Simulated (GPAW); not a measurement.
**How the form of the self-energy moves the gap of KF (Carobbiite)**

How much does the gap of KF (Carobbiite) depend on the approximation to the self-energy?

Program: GPAW 26.7.0. Level of theory: PBE and many-body steps on it, plane waves. Results are calculated unless marked as measured.

### 1. The starting structure

Symmetry: Fm-3m, No. 225, cubic system. Conventional cell: a = 5.344 Å, b = 5.344 Å, c = 5.344 Å, α = 90.00°, β = 90.00°, γ = 90.00°. Nearest to K lie 6 F at 2.67 Å. F has 6 K at 2.67 Å nearest. Farther neighbours and most contacts between anions are not listed.

Structure file:

```cif
data_structure
_symmetry_space_group_name_H-M 'P 1'
_symmetry_Int_Tables_number 1
_cell_length_a 3.7786
_cell_length_b 3.7786
_cell_length_c 3.7786
_cell_angle_alpha 60.000
_cell_angle_beta 60.000
_cell_angle_gamma 60.000
_cell_volume 38.15
loop_
_atom_site_label
_atom_site_type_symbol
_atom_site_fract_x
_atom_site_fract_y
_atom_site_fract_z
_atom_site_occupancy
K1 K 0.00000 0.00000 0.00000 1
F2 F 0.50000 0.50000 0.50000 1
```

The cell and positions come from the Crystallography Open Database and are kept as given unless a step says otherwise.

### 2. Empty states on the mesh, 6×6×6 mesh, 210 bands

This step: GPAW 26.7.0; DFT, PBE, plane waves, PAW.

The sums over transitions need many empty states on a uniform mesh; this step solves for them.

Input file run.py:

```python
import json
import numpy as np
from gpaw.mpi import world
from gpaw import GPAW

calc = GPAW('gs.gpw').fixed_density(kpts={'size': (6, 6, 6), 'gamma': True},
    parallel={'domain': 1, 'band': 1},
    txt='nscf.txt')
calc.diagonalize_full_hamiltonian(nbands=210)
calc.write('full.gpw', mode='all')
res = {}
kpts = calc.get_ibz_k_points()
res['kpts'] = kpts
res['eigenvalues'] = [calc.get_eigenvalues(kpt=k) for k in range(len(kpts))]
res['n_electrons'] = calc.get_number_of_electrons()

if world.rank == 0:
    with open('result.json', 'w') as f:
        json.dump(res, f, default=lambda x: x.tolist())
```

Command:

```bash
mpirun -n 4 gpaw python run.py
```

Numbers of over 12 decimals in the logs are rounded to 6 here.

The program printed:

```text
Diagonalizing LCAO Hamiltonian
Converting LCAO to pw mode
convergence criteria:
- Maximum integral of absolute [eigenst]ate change: 4e-08 eV^2 / valence electron
maximum number of iterations: 100

SCF iterations
|iter     |     time |      energy | eigst |  dens |
|iter:   1|  |             | +2.36 |       |
|iter:   2|  |             | +1.43 |       |
|iter:   3|  |             | +0.25 |       |
[...]
|iter:  10|  |             | -5.87 |       |
|iter:  11|  |             | -6.57 |       |
|iter:  12|  |             | -7.41c|       |
SCF steps: 12
  __  _  _
 | _ |_)|_||  |
 |__||  | ||/\| - 26.7.0

Input parameters:
  mode=PW(ecut=600.0),
  convergence={'density': 1e-06, 'bands': -3},
  gpts=array([24, 24, 24]),
  kpts=MonkhorstPack(size=(6, 6, 6), gamma=True),
  maxiter=100,
  nbands=15,
  occupations=Occupations(name='fermi-dirac', width=0.001, fixmagmom=False),
  parallel={'domain': 1, 'band': 1},
  xc=XC(name='PBE')
Matrix size: 1303x1303
# Writing to full.gpw (mode='all')
  [... matrices ...]

timing:  # [seconds]
  Total: 5.559  # ━━━━━━━━━━━━━━━━━━━━━━━━━━━━━━━━━━━━━━━━━━━━━━━━━━━━━━━━━━━
```

The job ended after 10 s (4 MPI ranks of Intel Xeon Platinum 8559C (Emerald Rapids), shared host; peak memory 1.3 GiB; 41 s of CPU time).

Numbers from this step:

| Quantity | Value |
| --- | --- |
| gap | 6.182 eV |
| k of the valence top | 0, 0, 0 |
| k of the conduction bottom | 0, 0, 0 |
| least direct gap | 6.182 eV |
| k points computed | 16 |
| lowest point of the top converged band, above the valence top | 168.1945 eV |

On this mesh the gap is 6.182 eV.

### 3. G0W0, Godby-Needs plasmon pole

G0W0 replaces the xc potential by the self-energy, built once from these orbitals. Only a window of levels is corrected, while the sums run over the empty bands that the input names.

This step: G0W0 with a vertex from the rALDA kernel on PBE, plane waves, PAW.

Input file run.py:

```python
import json
import numpy as np
from gpaw.mpi import world
from gpaw.response.g0w0 import G0W0

gw = G0W0('full.gpw',
    filename='gw',
    kpts=[0],
    bands=(6, 10),
    ecut=175,
    nbands=200,
    integrate_gamma='WS',
    ppa=True,
    xc='rALDA',
    fxc_mode=None,
    fxc_modes=['GWP', 'GWS', 'GWG'],
    do_GW_too=True)
gw.calculate()
res = {mode: {k: v for k, v in r.items() if k != 'sigma_eskwn'}
       for mode, r in gw.all_results.items()}

if world.rank == 0:
    with open('result.json', 'w') as f:
        json.dump(res, f, default=lambda x: x.tolist())
```

Command:

```bash
mpirun -n 4 gpaw python run.py
```

The program printed:

```text
Using integrator: PointIntegrator
FrequencyGridDescriptor(from 0.000+0.000j to 0.000+27.211j eV, 2 points)
Nonperiodic BCs:  [False False False]
Using integrator: PointIntegrator
FrequencyGridDescriptor(from 0.000+0.000j to 0.000+27.211j eV, 2 points)
Nonperiodic BCs:  [False False False]
  ___  _ _ _
 |   || | | |
 | | || | | |
 |__ ||_____|
 |___|

BZ k-points: Symmetries present (total): 48

  [... matrices ...]
216 k-points: 6 x 6 x 6 Monkhorst-Pack grid + [1/12,1/12,1/12]
16 k-points in the irreducible part of the Brillouin zone
       k-points in crystal coordinates                weights
   0:     0.00000000    0.00000000    0.00000000          1/216
   1:     0.16666667    0.16666667    0.00000000          6/216
   2:     0.16666667    0.16666667    0.16666667          8/216
   3:     0.33333333    0.16666667    0.16666667         12/216
   4:     0.33333333    0.33333333   -0.33333333         12/216
   5:     0.33333333    0.33333333    0.00000000          6/216
   6:     0.33333333    0.33333333    0.16666667         24/216
   7:     0.33333333    0.33333333    0.33333333          8/216
   8:     0.50000000    0.33333333   -0.33333333         24/216
   9:     0.50000000    0.33333333   -0.16666667         12/216
          ...
  15:     0.50000000    0.50000000    0.50000000          4/216

Distributing spins, k-points and bands (1 x 1 x 4) over 4 processes
Number of blocks: 1

Quasi particle states:
k-points (IBZ indices): [0]
Band range: (6, 10)
  [... matrices ...]
Computational parameters:
Plane wave cut-off: 175 eV
Number of bands: 200
Coulomb cutoff: None
Broadening: 0.1 eV

fxc modes: GW, GWG, GWP, GWS
Kernel: rALDA
Using Godby-Needs plasmon-pole approximation:
  Fitting energy: i*E0, E0 = 1.000 Hartree
Summing all q:

Calculating screened Coulomb potential
No Coulomb truncation
FrequencyGridDescriptor(from 0.000+0.000j to 0.000+27.211j eV, 2 points)
Removing empty qpoint cache files...

Calculating chi0 body with:
    Ground state adapter containing:
    Number of spins: 1
    Number of kpoints: 216
    Number of irreducible kpoints: 16
    Number of completely occupied states: 8
    Number of partially occupied states: 8
    Occupied states memory: 1.6875 M / cpu

    Linear response parametrization:
    q_c: [1.3877787807814457e-17, 1.3877787807814457e-17, 1.3877787807814457e-17]
    Number of frequency points: 2
    Planewave cutoff: 175.0
    Number of bands: 200
    Number of planewaves: 181
    Broadening (eta): 1e-06
    comm.size: 4
    kncomm.size: 4
    blockcomm.size: 1

    Memory estimate of potentially large arrays:
        chi0_wGG: 0.999786 M / cpu
Integrating chi0 body.

Symmetries of q_c:
    Direct symmetries (Uq -> q): 48
    Indirect symmetries (TUq -> q): 0
In total 48 allowed symmetries.

  [... matrices ...]
16 groups of equivalent kpoints. 92.592593% reduction.

Integral kind: response function
Integrating chi0 head and wings.

Symmetries of q_c:
    Direct symmetries (Uq -> q): 48
    Indirect symmetries (TUq -> q): 0
In total 48 allowed symmetries.

  [... matrices ...]
16 groups of equivalent kpoints. 92.592593% reduction.

Integral kind: response function wings
Calculating rALDA kernel at 175.0 eV cutoff
q point 0 complete
q point 1 complete
q point 2 complete
q point 3 complete
q point 4 complete
q point 5 complete
[...]
q point 9 complete
q point 10 complete
q point 11 complete
[... the further q-points ...]

Results:
f:      Occupation numbers
eps:     KS-eigenvalues [eV]
vxc:     KS vxc [eV]
exx:     Exact exchange [eV]
sigma:   Self-energies [eV]
dsigma:  Self-energy derivatives
Z:       Renormalization factors
qp:      QP-energies [eV]

k-point 0 (0): (0.000, 0.000, 0.000)                GWP
band       f     eps     vxc     exx   sigma  dsigma       Z      qp
                                                                  GWP
   6   1.000  -0.351 -23.011 -30.632   4.869  -0.259   0.794  -2.537
   7   1.000  -0.351 -23.011 -30.632   4.869  -0.259   0.794  -2.537
   8   0.000   5.830  -8.812  -4.829  -2.996  -0.120   0.893   6.711
   9   0.000  10.304 -11.318  -5.387  -3.298  -0.127   0.888  12.641
                                                                  GWS
   6   1.000  -0.351 -23.011 -30.632   4.738  -0.231   0.812  -2.692
   7   1.000  -0.351 -23.011 -30.632   4.738  -0.231   0.812  -2.692
[...]
GWG
[...]
GW
[...]
7   1.000  -0.351 -23.011 -30.632   4.632  -0.243   0.805  -2.757
   8   0.000   5.830  -8.812  -4.829  -2.842  -0.111   0.900   6.857
   9   0.000  10.304 -11.318  -5.387  -3.138  -0.120   0.893  12.798
```

It took 10 min on 4 MPI ranks; peak memory 3.4 GiB; 42 min of CPU time.

Numbers from this step:

```
gap with the vertex in the polarisability    : 9.248 eV
gap with the vertex in the self-energy       : 10.06 eV
gap with the vertex in both                  : 9.732 eV
G0W0 gap on the points computed              : 9.614 eV
least direct G0W0 gap on the computed points : 9.614 eV
Z at the valence top                         : 0.8048
Z at the conduction bottom                   : 0.8997
starting gap on the mesh                     : 6.182 eV
k of the valence top                         : 0, 0, 0
k of the conduction bottom                   : 0, 0, 0
```

The gap on the mesh goes from 6.18 eV to 9.61 eV, a correction of +3.43 eV.

### 4. G0W0 with rALDA vertex

Changes to run.py since step 3:

```diff
@@ -9,4 +9,4 @@
     bands=(6, 10),
-    ecut=175,
-    nbands=200,
+    ecut=105,
+    nbands=93,
     integrate_gamma='WS',
@@ -14,5 +14,3 @@
     xc='rALDA',
-    fxc_mode=None,
-    fxc_modes=['GWP', 'GWS', 'GWG'],
-    do_GW_too=True)
+    fxc_mode='GWG')
 gw.calculate()
```

Command:

```bash
mpirun -n 4 gpaw python run.py
```

The program printed:

```text
Using integrator: PointIntegrator
FrequencyGridDescriptor(from 0.000+0.000j to 0.000+27.211j eV, 2 points)
Nonperiodic BCs:  [False False False]
Using integrator: PointIntegrator
FrequencyGridDescriptor(from 0.000+0.000j to 0.000+27.211j eV, 2 points)
Nonperiodic BCs:  [False False False]
  ___  _ _ _
 |   || | | |
 | | || | | |
 |__ ||_____|
 |___|

BZ k-points: Symmetries present (total): 48

  [... matrices ...]
216 k-points: 6 x 6 x 6 Monkhorst-Pack grid + [1/12,1/12,1/12]
16 k-points in the irreducible part of the Brillouin zone
       k-points in crystal coordinates                weights
   0:     0.00000000    0.00000000    0.00000000          1/216
   1:     0.16666667    0.16666667    0.00000000          6/216
   2:     0.16666667    0.16666667    0.16666667          8/216
[...]
9:     0.50000000    0.33333333   -0.16666667         12/216
          ...
  15:     0.50000000    0.50000000    0.50000000          4/216

Distributing spins, k-points and bands (1 x 1 x 4) over 4 processes
Number of blocks: 1

Quasi particle states:
k-points (IBZ indices): [0]
Band range: (6, 10)
  [... matrices ...]
Computational parameters:
Plane wave cut-off: 105 eV
Number of bands: 93
Coulomb cutoff: None
Broadening: 0.1 eV

fxc modes: GWG
Kernel: rALDA
Using Godby-Needs plasmon-pole approximation:
  Fitting energy: i*E0, E0 = 1.000 Hartree
Summing all q:

Calculating screened Coulomb potential
No Coulomb truncation
FrequencyGridDescriptor(from 0.000+0.000j to 0.000+27.211j eV, 2 points)
Removing empty qpoint cache files...

Calculating chi0 body with:
    Ground state adapter containing:
    Number of spins: 1
    Number of kpoints: 216
    Number of irreducible kpoints: 16
    Number of completely occupied states: 8
    Number of partially occupied states: 8
    Occupied states memory: 1.6875 M / cpu

    Linear response parametrization:
    q_c: [1.3877787807814457e-17, 1.3877787807814457e-17, 1.3877787807814457e-17]
    Number of frequency points: 2
    Planewave cutoff: 105.0
    Number of bands: 93
    Number of planewaves: 89
    Broadening (eta): 1e-06
    comm.size: 4
    kncomm.size: 4
    blockcomm.size: 1

    Memory estimate of potentially large arrays:
        chi0_wGG: 0.241730 M / cpu
Integrating chi0 body.

Symmetries of q_c:
    Direct symmetries (Uq -> q): 48
    Indirect symmetries (TUq -> q): 0
In total 48 allowed symmetries.

  [... matrices ...]
16 groups of equivalent kpoints. 92.592593% reduction.

Integral kind: response function
Integrating chi0 head and wings.

Symmetries of q_c:
    Direct symmetries (Uq -> q): 48
    Indirect symmetries (TUq -> q): 0
In total 48 allowed symmetries.

  [... matrices ...]
16 groups of equivalent kpoints. 92.592593% reduction.

Integral kind: response function wings
Calculating rALDA kernel at 105.0 eV cutoff
q point 0 complete
q point 1 complete
q point 2 complete
[...]
q point 10 complete
q point 11 complete
[... the further q-points ...]

Results:
f:      Occupation numbers
eps:     KS-eigenvalues [eV]
vxc:     KS vxc [eV]
exx:     Exact exchange [eV]
sigma:   Self-energies [eV]
dsigma:  Self-energy derivatives
Z:       Renormalization factors
qp:      QP-energies [eV]

k-point 0 (0): (0.000, 0.000, 0.000)                GWG
band       f     eps     vxc     exx   sigma  dsigma       Z      qp
                                                                  GWG
   6   1.000  -0.351 -23.011 -30.632   5.078  -0.241   0.806  -2.400
   7   1.000  -0.351 -23.011 -30.632   5.078  -0.241   0.806  -2.400
   8   0.000   5.830  -8.812  -4.829  -2.405  -0.097   0.911   7.268
   9   0.000  10.304 -11.318  -5.387  -2.702  -0.109   0.902  13.216
```

Run time: 2.2 min. Hardware: 4 MPI ranks; peak memory 2.3 GiB; 8.9 min of CPU time.

This step gave:

```yaml
quasiparticle_gap_on_the_points_computed: 9.668 eV
least_direct_quasiparticle_gap_on_the_computed_points: 9.668 eV
z_at_the_valence_top: 0.8057
z_at_the_conduction_bottom: 0.9112
starting_gap_on_the_mesh: 6.182 eV
k_of_the_valence_top: 0, 0, 0
k_of_the_conduction_bottom: 0, 0, 0
```

Against G0W0 in GPAW (6×6×6 mesh, 200 bands, screening to 175 eV, Godby-Needs plasmon pole), the gap moves by +0.054 eV.

### 5. Side by side

Times are wall times on 4 MPI ranks of Intel Xeon Platinum 8559C (Emerald Rapids), shared host, good to a factor of about two.

```csv
run,mesh,bands,screening cutoff (eV),DFT gap (eV),gap on the mesh (eV),direct (eV),time
"G0W0, Godby-Needs plasmon pole",6×6×6,200,175,6.182,9.614,9.614,10 min
G0W0 with rALDA vertex,6×6×6,93,105,6.182,9.668,9.668,2.2 min
```

### 6. Summary of results

```
G0W0, Godby-Needs plasmon pole : 9.614 eV
G0W0 with rALDA vertex         : 9.668 eV
known limits                   : not at the basis limit
```

In words: G0W0 with rALDA vertex: +0.054 eV against G0W0, Godby-Needs plasmon pole, at other bands or cutoff, so not like for like. With the rALDA kernel as a vertex the gap is 9.25 eV (in the polarisability), 10.06 eV (in the self-energy) and 9.73 eV (in both), against 9.61 eV without. Bands and cutoff are finite, so the gap is not at the basis limit. The miss can reach some tenths of an eV and take either sign; the mesh is an error of its own. These stock PAW sets were not made for GW. In the G0W0 runs levels were corrected at 1 k point alone, so a gap called «on the mesh» is the least over those, and an edge elsewhere would be missed.

[Paths, hosts, dates, memory and timing lines, banners, echoed tables and standing remarks are left out of the program output.]

[Logs are printed without paths, hosts, clocks, repeated set-up lines and the standing remarks that a program may print on its own settings, such as how far it seeks lower states.]

[Runs of the session that timed out or met a known fault of the program may be left out.]

[Hosts, paths, dates, database ids (printed as entryN), source tags and the programs' standing remarks are cut or masked in the printed files.]
